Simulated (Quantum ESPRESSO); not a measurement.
# The (001) face of hcp Zr (6-atom slab): surface electronic structure, part 4 of 5

Wanted: the bands by layer, the work function or ionisation potential, and valence spectra of the (001) face of hcp Zr (6-atom slab).

Quantum ESPRESSO 7.5; DFT, PBEsol, plane waves, ultrasoft GBRV pseudopotentials, scalar-relativistic.

So far, work function, upper face (eV): step 5 (planar potential and vacuum level) 4.25.

## (6) Bands by layer

The bands are solved at chosen points on the fixed potential, and their plane-wave coefficients give each state's share by layer.

bands.in

```
&control
  calculation = 'bands'
  prefix = 'pes'
  outdir = './tmp'
  pseudo_dir = './pp'
  verbosity = 'high'
/
&system
  ibrav = 0
  nat = 6
  ntyp = 1
  ecutwfc = 40.0
  ecutrho = 200.0
  occupations = 'smearing'
  nbnd = 45
  smearing = 'fd'
  degauss = 0.00367
/
&electrons
  conv_thr = 3.6e-08
  mixing_beta = 0.3
  electron_maxstep = 120
  mixing_mode = 'local-TF'
  diago_full_acc = .true.
/
ATOMIC_SPECIES
Zr 91.2240 zr_pbesol_v1.uspp.F.UPF
CELL_PARAMETERS angstrom
 3.232000070 0.000000000 0.000000000
 -1.616000040 2.798992860 0.000000000
 0.000000000 0.000000000 25.867500030
ATOMIC_POSITIONS crystal
Zr 0.333333330 0.666666670 0.740909470
Zr 0.666666670 0.333333330 0.649019880
Zr 0.333333330 0.666666670 0.549743890
Zr 0.666666670 0.333333330 0.450256110
Zr 0.333333330 0.666666670 0.350980120
Zr 0.666666670 0.333333330 0.259090530
K_POINTS crystal
48
 0.33333333 0.33333333 0.00000000 1
 0.31666667 0.31666667 0.00000000 1
 0.30000000 0.30000000 0.00000000 1
 0.28333333 0.28333333 0.00000000 1
 0.26666667 0.26666667 0.00000000 1
 0.25000000 0.25000000 0.00000000 1
 ! [... 40 more points ...]
 0.36666667 0.26666667 0.00000000 1
 0.35000000 0.30000000 0.00000000 1
```

On the command line:

```
OMP_NUM_THREADS=1 mpirun -n 4 pw.x -nk 4 -in bands.in > bands.out
```

Output:

```text
[banner, memory and clock lines left out]
Program PWSCF v.7.5 starts

          URL

     Atomic positions and unit cell read from directory:
     ./tmp/pes.save/

     Message from routine setup:
     using ibrav=0 with symmetry is DISCOURAGED, use correct ibrav instead

     G-vector sticks info

     bravais-lattice index     =            0
     lattice parameter (alat)  =       6.1076  a.u.
     unit-cell volume          =    1579.1530 (a.u.)^3
     number of atoms/cell      =            6
     number of atomic types    =            1
     number of electrons       =        72.00
     number of Kohn-Sham states=           45
     kinetic-energy cutoff     =      40.0000  Ry
     charge density cutoff     =     200.0000  Ry
     Exchange-correlation= SLA  PW   PSX  PSC
                           (   1   4  10   8   0   0   0)

     celldm(1)=   6.107595  celldm(2)=   0.000000  celldm(3)=   0.000000
     celldm(4)=   0.000000  celldm(5)=   0.000000  celldm(6)=   0.000000

     crystal axes: (cart. coord. in units of alat)
               a(1) = (   1.000000   0.000000   0.000000 )
               a(2) = (  -0.500000   0.866025   0.000000 )
               a(3) = (   0.000000   0.000000   8.003558 )

     reciprocal axes: (cart. coord. in units 2 pi/alat)
               b(1) = (  1.000000  0.577351 -0.000000 )
               b(2) = (  0.000000  1.154701  0.000000 )
               b(3) = (  0.000000 -0.000000  0.124944 )

     PseudoPot. # 1 for Zr read from file:
     ./pp/zr_pbesol_v1.uspp.F.UPF
     Pseudo is Ultrasoft + core correction, Zval = 12.0
     Generated by new atomic code, or converted to UPF format
     Using radial grid of  887 points,  6 beta functions with:
                l(1) =   0
                l(2) =   0
                l(3) =   1
                l(4) =   1
                l(5) =   2
                l(6) =   2
     Q(r) pseudized with  6 coefficients,  rinner =    1.200   1.200   1.200
                                                       1.200   1.200

     atomic species   valence    mass     pseudopotential
     Zr               12.00    91.22400     Zr( 1.00)

     12 Sym. Ops., with inversion, found

                                    s                        frac. trans.

      isym =  1     identity

 cryst.   s( 1) = (     1          0          0      )
                  (     0          1          0      )
                  (     0          0          1      )

 cart.    s( 1) = (  1.0000000 -0.0000000  0.0000000 )
                  (  0.0000000  1.0000000  0.0000000 )
                  (  0.0000000  0.0000000  1.0000000 )

      isym =  2     180 deg rotation - cart. axis [1,0,0]

 cryst.   s( 2) = (     1          0          0      )
                  (    -1         -1          0      )
                  (     0          0         -1      )

 cart.    s( 2) = (  1.0000000  0.0000000  0.0000000 )
                  (  0.0000000 -1.0000000  0.0000000 )
                  (  0.0000000  0.0000000 -1.0000000 )

      isym =  3     120 deg rotation - cryst. axis [0,0,1]

 cryst.   s( 3) = (     0          1          0      )
                  (    -1         -1          0      )
                  (     0          0          1      )

 cart.    s( 3) = ( -0.5000000 -0.8660258  0.0000000 )
                  (  0.8660250 -0.5000000  0.0000000 )
                  (  0.0000000  0.0000000  1.0000000 )

      isym =  4     120 deg rotation - cryst. axis [0,0,-1]

 cryst.   s( 4) = (    -1         -1          0      )
                  (     1          0          0      )
                  (     0          0          1      )

 cart.    s( 4) = ( -0.5000000  0.8660258  0.0000000 )
                  ( -0.8660250 -0.5000000  0.0000000 )
                  (  0.0000000  0.0000000  1.0000000 )

      isym =  5     180 deg rotation - cryst. axis [0,1,0]

 cryst.   s( 5) = (    -1         -1          0      )
[...]
cart.    s( 5) = ( -0.5000000 -0.8660258  0.0000000 )
[...]
isym =  6     180 deg rotation - cryst. axis [1,1,0]

 cryst.   s( 6) = (     0          1          0      )
[...]
cart.    s( 6) = ( -0.5000000  0.8660258  0.0000000 )
[...]
isym =  7     inversion

 cryst.   s( 7) = (    -1          0          0      )
[...]
cart.    s( 7) = ( -1.0000000  0.0000000  0.0000000 )
[...]
isym =  8     inv. 180 deg rotation - cart. axis [1,0,0]

 cryst.   s( 8) = (    -1          0          0      )
[...]
cart.    s( 8) = ( -1.0000000 -0.0000000  0.0000000 )
[...]
isym =  9     inv. 120 deg rotation - cryst. axis [0,0,1]

 cryst.   s( 9) = (     0         -1          0      )
[...]
cart.    s( 9) = (  0.5000000  0.8660258  0.0000000 )
[...]
isym = 10     inv. 120 deg rotation - cryst. axis [0,0,-1]

 cryst.   s(10) = (     1          1          0      )
[...]
cart.    s(10) = (  0.5000000 -0.8660258  0.0000000 )
[...]
isym = 11     inv. 180 deg rotation - cryst. axis [0,1,0]

 cryst.   s(11) = (     1          1          0      )
                  (     0         -1          0      )
                  (     0          0          1      )

 cart.    s(11) = (  0.5000000  0.8660258  0.0000000 )
                  (  0.8660250 -0.5000000  0.0000000 )
                  (  0.0000000  0.0000000  1.0000000 )

      isym = 12     inv. 180 deg rotation - cryst. axis [1,1,0]

 cryst.   s(12) = (     0         -1          0      )
                  (    -1          0          0      )
                  (     0          0          1      )

 cart.    s(12) = (  0.5000000 -0.8660258  0.0000000 )
                  ( -0.8660250 -0.5000000  0.0000000 )
                  (  0.0000000  0.0000000  1.0000000 )

   Cartesian axes

     site n.     atom                  positions (alat units)
         1        Zr     tau(   1) = (  -0.0000000   0.5773500   5.9299119  )
         2        Zr     tau(   2) = (   0.5000000   0.2886750   5.1944683  )
         3        Zr     tau(   3) = (  -0.0000000   0.5773500   4.3999071  )
         4        Zr     tau(   4) = (   0.5000000   0.2886750   3.6036509  )
         5        Zr     tau(   5) = (  -0.0000000   0.5773500   2.8090897  )
         6        Zr     tau(   6) = (   0.5000000   0.2886750   2.0736461  )

   Crystallographic axes

     site n.     atom                  positions (cryst. coord.)
         1        Zr     tau(   1) = (  0.3333333  0.6666667  0.7409095  )
         2        Zr     tau(   2) = (  0.6666667  0.3333333  0.6490199  )
[...]
k(   14) = (   0.1166667   0.2020727   0.0000000), wk =   0.0416667
        k(   15) = (   0.1000000   0.1732052   0.0000000), wk =   0.0416667
        k(   16) = (   0.0833333   0.1443376   0.0000000), wk =   0.0416667
[...]
cryst. coord.
[...]
k(   41) = (   0.4666667   0.0666667   0.0000000), wk =   0.0416667
        k(   42) = (   0.4500000   0.1000000   0.0000000), wk =   0.0416667
        k(   43) = (   0.4333333   0.1333333   0.0000000), wk =   0.0416667
        k(   44) = (   0.4166667   0.1666667   0.0000000), wk =   0.0416667
        k(   45) = (   0.4000000   0.2000000   0.0000000), wk =   0.0416667
        k(   46) = (   0.3833333   0.2333333   0.0000000), wk =   0.0416667
        k(   47) = (   0.3666667   0.2666667   0.0000000), wk =   0.0416667
        k(   48) = (   0.3500000   0.3000000   0.0000000), wk =   0.0416667

     Dense  grid:    75443 G-vectors     FFT dimensions: (  27,  27, 225)

     Smooth grid:    54077 G-vectors     FFT dimensions: (  25,  25, 200)

     Dynamical RAM for                 wfc:       4.63 MB

     Dynamical RAM for     wfc (w. buffer):       4.63 MB

     Dynamical RAM for           str. fact:       1.15 MB

     Dynamical RAM for           local pot:       0.00 MB

     Dynamical RAM for          nlocal pot:      11.12 MB

     Dynamical RAM for                qrad:       1.14 MB

     Dynamical RAM for          rho,v,vnew:       7.21 MB

     Dynamical RAM for           G-vectors:       4.73 MB

     Dynamical RAM for          h,s,v(r/c):       0.37 MB

     Dynamical RAM for          <psi|beta>:       0.07 MB

     Dynamical RAM for                 psi:       9.26 MB

     Dynamical RAM for                hpsi:       9.26 MB

     Dynamical RAM for                spsi:       9.26 MB

     Dynamical RAM for      wfcinit/wfcrot:       9.31 MB

     Dynamical RAM for           addusdens:      56.12 MB

     Check: negative core charge=   -0.000001

     The potential is recalculated from file :
     ./tmp/pes.save/charge-density

     negative rho (up, down):  3.652E-01 0.000E+00
     Starting wfcs are   78 randomized atomic wfcs

     Band Structure Calculation
     Davidson diagonalization with overlap

     Computing kpt #:     1  of    12 on this pool

     Computing kpt #:     2  of    12 on this pool

     Computing kpt #:     3  of    12 on this pool

     Computing kpt #:     4  of    12 on this pool

     Computing kpt #:     5  of    12 on this pool

     Computing kpt #:     6  of    12 on this pool

     Computing kpt #:     7  of    12 on this pool

     Computing kpt #:     8  of    12 on this pool

     Computing kpt #:     9  of    12 on this pool

     Computing kpt #:    10  of    12 on this pool

     Computing kpt #:    11  of    12 on this pool

     Computing kpt #:    12  of    12 on this pool

     ethr =  5.00E-11,  avg # of iterations = 34.8

     End of band structure calculation

          k = 0.3333 0.5774 0.0000 (  6816 PWs)   bands (ev):

   -42.0111 -42.0111 -41.7908 -41.7908 -41.6490 -41.6490 -20.3642 -20.3642
   -20.3326 -20.3326 -20.3032 -20.3008 -20.1659 -20.1659 -20.1449 -20.0102
   -19.9207 -19.9207 -19.8618 -19.8356 -19.6979 -19.6979 -19.6110 -19.6110
     4.6993   4.9225   5.2747   5.2747   5.2878   5.3677   5.3677   5.5626
     5.6317   5.8971   5.8971   6.7832   6.7832   6.8709   6.8799   6.8932
     6.8932   7.0767   7.0767   8.5853   8.7286

          k = 0.3167 0.5485 0.0000 (  6806 PWs)   bands (ev):

   -42.0116 -42.0116 -41.7936 -41.7888 -41.6493 -41.6493 -20.3766 -20.3754
   -20.3371 -20.3349 -20.2901 -20.2845 -20.1787 -20.1702 -20.1247 -20.0026
   -19.9314 -19.9155 -19.8579 -19.8276 -19.7018 -19.6904 -19.6144 -19.6071
     4.6972   4.8922   5.1385   5.2084   5.2724   5.4409   5.4556   5.5598
     5.6003   5.9065   5.9233   6.7122   6.7348   6.8552   6.8650   6.9489
     6.9530   7.0846   7.1427   8.5643   8.7093

          k = 0.3000 0.5196 0.0000 (  6782 PWs)   bands (ev):

   -42.0129 -42.0129 -41.7975 -41.7876 -41.6502 -41.6502 -20.3964 -20.3954
   -20.3403 -20.3395 -20.2683 -20.2615 -20.1890 -20.1729 -20.0968 -19.9828
   -19.9401 -19.9166 -19.8490 -19.8073 -19.7015 -19.6803 -19.6172 -19.6026
     4.6971   4.8340   4.9969   5.0953   5.1749   5.4731   5.4887   5.5775
     5.6315   5.9106   5.9818   6.6271   6.6730   6.8213   6.8309   7.0039
     7.0348   7.1545   7.2414   8.4962   8.6462

          k = 0.2833 0.4907 0.0000 (  6778 PWs)   bands (ev):

   -42.0153 -42.0153 -41.8024 -41.7873 -41.6518 -41.6518 -20.4119 -20.4117
[...]
7.0943   7.2507   7.3521   8.3841   8.5445

          k = 0.2667 0.4619 0.0000 (  6760 PWs)   bands (ev):

[...]
7.1459   7.3595   7.4723   8.2408   8.4216

          k = 0.2500 0.4330 0.0000 (  6762 PWs)   bands (ev):

[...]
7.2253   7.4720   7.6015   8.0836   8.3007

          k = 0.2333 0.4041 0.0000 (  6760 PWs)   bands (ev):

[...]
7.3405   7.5867   7.7341   7.9315   8.2075

          k = 0.2167 0.3753 0.0000 (  6728 PWs)   bands (ev):

[...]
7.4565   7.6972   7.8112   7.8614   8.1682

          k = 0.2000 0.3464 0.0000 (  6748 PWs)   bands (ev):

[...]
7.5448   7.6873   7.8520   7.9781   8.1937

          k = 0.1833 0.3175 0.0000 (  6724 PWs)   bands (ev):

[...]
7.6053   7.6440   7.9672   8.0869   8.2564

          k = 0.1667 0.2887 0.0000 (  6728 PWs)   bands (ev):

[...]
7.6447   7.6558   8.0642   8.1849   8.3081

          k = 0.1500 0.2598 0.0000 (  6702 PWs)   bands (ev):

[...]
7.6865   7.7075   8.1172   8.2541   8.3107

          k = 0.1333 0.2309 0.0000 (  6714 PWs)   bands (ev):

[...]
7.7590   7.7593   8.1046   8.2519   8.2590

          k = 0.1167 0.2021 0.0000 (  6716 PWs)   bands (ev):

[...]
7.8026   7.8480   8.0340   8.1507   8.1750

          k = 0.1000 0.1732 0.0000 (  6714 PWs)   bands (ev):

[...]
7.8255   7.8929   7.9810   8.0108   8.0604

          k = 0.0833 0.1443 0.0000 (  6722 PWs)   bands (ev):

[...]
7.7881   7.8103   7.8578   7.9597   7.9874

[...]
k = 0.4667 0.3464 0.0000 (  6762 PWs)   bands (ev):

[...]
8.1265   8.2883   8.3501   8.4236   8.7338

          k = 0.4500 0.3753 0.0000 (  6764 PWs)   bands (ev):

[...]
7.9676   8.2058   8.3176   8.3477   8.7199

          k = 0.4333 0.4041 0.0000 (  6742 PWs)   bands (ev):

[...]
7.7508   8.0265   8.1327   8.3970   8.7103

          k = 0.4167 0.4330 0.0000 (  6760 PWs)   bands (ev):

[...]
7.5143   7.8284   7.9047   8.4346   8.6994

          k = 0.4000 0.4619 0.0000 (  6764 PWs)   bands (ev):

[...]
7.2862   7.6281   7.6640   8.4673   8.6879

          k = 0.3833 0.4907 0.0000 (  6782 PWs)   bands (ev):

[...]
7.0945   7.4323   7.4393   8.5009   8.6840

          k = 0.3667 0.5196 0.0000 (  6796 PWs)   bands (ev):

[...]
-19.9525 -19.9094 -19.8404 -19.8119 -19.7006 -19.6800 -19.6176 -19.6041
     4.6651   4.7523   4.9084   5.1646   5.2871   5.3212   5.5020   5.5285
     5.6257   5.9765   5.9977   6.5820   6.6031   6.8914   6.9544   7.0064
     7.0090   7.2298   7.2746   8.5368   8.6948

          k = 0.3500 0.5485 0.0000 (  6798 PWs)   bands (ev):

   -42.0115 -42.0115 -41.7934 -41.7889 -41.6493 -41.6493 -20.3785 -20.3754
   -20.3423 -20.3339 -20.2895 -20.2806 -20.1822 -20.1672 -20.1245 -20.0023
   -19.9349 -19.9128 -19.8565 -19.8284 -19.7018 -19.6903 -19.6144 -19.6074
     4.6934   4.8773   5.0977   5.2594   5.3243   5.3595   5.4793   5.5506
     5.5909   5.9226   5.9231   6.6824   6.7237   6.8899   6.9049   6.9371
     6.9375   7.0933   7.1484   8.5699   8.7160

     XML data file, pseudopotentials, collected wavefunctions

                                        0.00s GPU  (     363 calls)
```

It took 1.7 min on 4 MPI ranks of AMD EPYC (Zen 3), shared host.

A(k,E), total over k along the path and E. Zero: Fermi level.

Values in eV⁻¹, 12 rows by 16 columns, each cell a mean:
```
 0.8  2.7  4.8  4.1  6.2 10.6 13.8 12.3  8.9  7.2  7.6  5.4  3.9  4.1  4.0  1.0
 9.4  6.3  4.0  3.4  4.5  6.0  4.4  5.2  5.7  4.1  3.2  2.4  1.7  3.6  5.8  9.5
 3.0  4.9  5.7  5.7  5.1  2.2  0.7  1.4  3.6  5.0  3.4  2.6  2.7  3.1  4.0  3.1
 8.3  5.0  5.3  4.9  0.7  0.1  0.1  0.1  0.2  1.6  3.4  3.6  3.6  3.3  4.7  8.3
 3.1  5.8  4.3  2.2  2.5  0.2  0.1  0.1  1.1  3.2  3.8  3.2  2.6  4.3  5.6  3.2
 0.1  0.2  1.6  2.2  1.8  3.0  2.3  2.7  2.7  1.8  3.0  4.6  5.2  3.6  0.6  0.1
 0.0  0.1  0.1  1.5  1.6  1.5  1.5  1.6  1.5  2.0  1.2  0.2  0.2  0.1  0.1  0.0
 0.0  0.0  0.0  0.2  1.7  1.4  1.5  1.4  1.8  1.0  0.1  0.0  0.0  0.0  0.0  0.0
 0.0  0.0  0.0  0.0  0.3  1.7  2.1  2.1  0.9  0.1  0.0  0.0  0.0  0.0  0.0  0.0
 0.0  0.0  0.0  0.0  0.0  0.1  0.4  0.2  0.0  0.0  0.0  0.0  0.0  0.0  0.0  0.0
 0.0  0.0  0.0  0.0  0.0  0.0  0.0  0.0  0.0  0.0  0.0  0.0  0.0  0.0  0.0  0.0
 0.0  0.0  0.0  0.0  0.0  0.0  0.0  0.0  0.0  0.0  0.0  0.0  0.0  0.0  0.0  0.0
```
Columns: k along the path (Å⁻¹) from 0 to 3.07; rows upwards: E (eV) from -7.7 to 1.19.

A(k,E), top over k along the path and E. Zero: Fermi level.

Ten even steps from '0' (0.0 eV⁻¹) to '9' (6.5 eV⁻¹), each cell a mean:
```
000133223685458765455311112100
012211122337984222222222323220
854322112231113321112211122458
123100122322222222210000001222
111333233200000122210111111221
333334321000000002232111111123
432223200000000000112111112244
233211120000000000100011111322
001221111000000012222211133210
000011101100000111012343331000
000001110112222101111111100000
000000001001111010100000000000
000000010000000101000000000000
000000000001110010000000000000
000000000010001000000000000000
000000000000100000000000000000
000000000000000000000000000000
000000000000000000000000000000
000000000000000000000000000000
000000000000000000000000000000
000000000000000000000000000000
000000000000000000000000000000
```
Columns: k along the path (Å⁻¹) from 0 to 3.07; rows upwards: E (eV) from -7.7 to 1.19.

A(k,E), middle over k along the path and E. Zero: Fermi level.

Ten even steps from '0' (0.00 eV⁻¹) to '9' (5.42 eV⁻¹), each cell a mean:
```
000133223455555555554411111000
011111232248985221233222321210
644454322453234532211100134347
233100123211011233110000001332
001232232200000122322111122210
443223331000000012233344432344
953223200000000000111111111369
245221120000000000110011112332
112531112000000012123211133421
000021101210001211011233343000
000002110112222101113333300000
000000101001111010120000000000
000000010110000101200000000000
000000011001110001000000000000
000000001100000010000000000000
000000000110001100000000000000
000000000001110000000000000000
000000000000000000000000000000
000000000000000000000000000000
000000000000000000000000000000
000000000000000000000000000000
000000000000000000000000000000
```
Columns: k along the path (Å⁻¹) from 0 to 3.07; rows upwards: E (eV) from -7.7 to 1.19.

Peaks of A(k,E) at the labelled points: for each region the eleven nearest the zero at most, each over 6 % of that point's highest, and the highest may be left out; weight and spread sum the levels within three half widths or 0.3 eV, so near peaks share levels. Peaks of the spectral function, the first 40 of 81 rows:

```tsv
point	weight on	E (eV)	A (1/eV)	weight near the peak	rms spread of levels (eV)
K	total	-2.04	6.818	2	0.112
K	total	-1.82	7.264	2	0.112
K	total	-1.46	22.49	6	0.101
K	total	-1.4	18.47	7	0.134
K	total	-1.18	10.44	7	0.134
K	total	-0.86	13.11	3	0.125
K	total	0.04	18.6	8	0.106
K	total	0.14	27.79	8	0.106
K	total	0.32	14.59	8	0.106
K	top	-2.04	1.886	0.698	0.109
K	top	-1.82	2.984	0.698	0.109
K	top	-1.46	6.67	1.638	0.109
K	top	-1.18	2.882	1.777	0.129
K	top	-0.86	6.3	1.129	0.087
K	top	0.14	10.7	2.93	0.104
K	top	0.32	5.314	2.93	0.104
K	middle	-2.04	3.046	0.603	0.094
K	middle	-1.82	1.297	0.603	0.094
K	middle	-1.46	9.148	2.724	0.089
K	middle	-1.38	10.2	3.445	0.137
K	middle	-1.12	5.863	2.378	0.128
K	middle	0.04	5.921	2.141	0.113
K	middle	0.14	6.391	2.141	0.113
K	middle	0.32	3.959	2.141	0.113
Γ	total	-4.26	6.477	1	0
Γ	total	-3.58	6.463	1	0
Γ	total	-3.2	7.068	2	0.067
Γ	total	-3.06	7.245	2	0.067
Γ	total	-0.2	7.846	2	0.052
Γ	total	-0.1	7.862	2	0.052
Γ	total	0.4	8.457	6	0.095
Γ	total	0.64	29.95	10	0.12
Γ	total	0.78	26.51	10	0.113
Γ	total	0.96	9.8	7	0.155
Γ	total	1.14	13.8	3	0.076
Γ	top	-4.96	2.782	0.437	0
Γ	top	-4.26	2.188	0.337	0
Γ	top	-3.58	2.268	0.351	0
Γ	top	-3.2	2.936	0.661	0.064
Γ	top	-3.06	1.792	0.661	0.064
```

States with weight above 0.08 nearest the zero at K of the zone, within the window kept, -5.5 to 1.3 eV (levels that the program groups as degenerate share a row):

```tsv
E (eV)	weight, total	weight, top	weight, middle
-1.46	1.00	0.32	0.35
-1.38	2.00	0.36	1.28
-1.19	1.00	0.32	0.35
-1.12	1.00	0.14	0.72
-0.85	2.00	0.99	0.02
0.04	2.00	0.62	0.76
0.12	1.00	0.49	0.02
0.13	1.00	0.49	0.03
0.14	2.00	0.61	0.79
0.33	2.00	0.73	0.55
```

States with weight above 0.08 nearest the zero at Γ of the zone, within the window kept, -5.5 to 1.3 eV (levels that the program groups as degenerate share a row):

```tsv
E (eV)	weight, total	weight, top	weight, middle
-0.21	1.00	0.42	0.16
-0.10	1.00	0.47	0.06
0.39	1.00	0.10	0.80
0.56	1.00	0.34	0.31
0.65	2.00	0.65	0.69
0.65	2.00	0.85	0.31
0.77	2.00	0.68	0.64
0.80	2.00	0.75	0.51
0.97	1.00	0.30	0.40
1.13	2.00	0.69	0.63
```

States with weight above 0.08 nearest the zero at M of the zone, within the window kept, -5.5 to 1.3 eV (levels that the program groups as degenerate share a row):

```tsv
E (eV)	weight, total	weight, top	weight, middle
-2.42	1.00	0.39	0.21
-1.75	1.00	0.38	0.24
-1.39	1.00	0.42	0.16
-1.13	1.00	0.21	0.58
-0.93	1.00	0.20	0.60
-0.69	1.00	0.34	0.31
0.29	1.00	0.41	0.18
0.58	1.00	0.27	0.46
0.64	1.00	0.39	0.21
0.91	1.00	0.44	0.11
```

(Part 4 of 5 ends here.)

[Logs are printed without paths, hosts, clocks, repeated set-up lines and the standing remarks that a program may print on its own settings, such as how far it seeks lower states.]

[Hosts, paths, dates, database ids (printed as entryN), source tags and the programs' standing remarks are cut or masked in the printed files.]

[Maps of the electrostatic potential energy from the unnamed code leave out the sawtooth potential of an applied field or a dipole correction, so their vacuum need not be flat; work functions include it.]
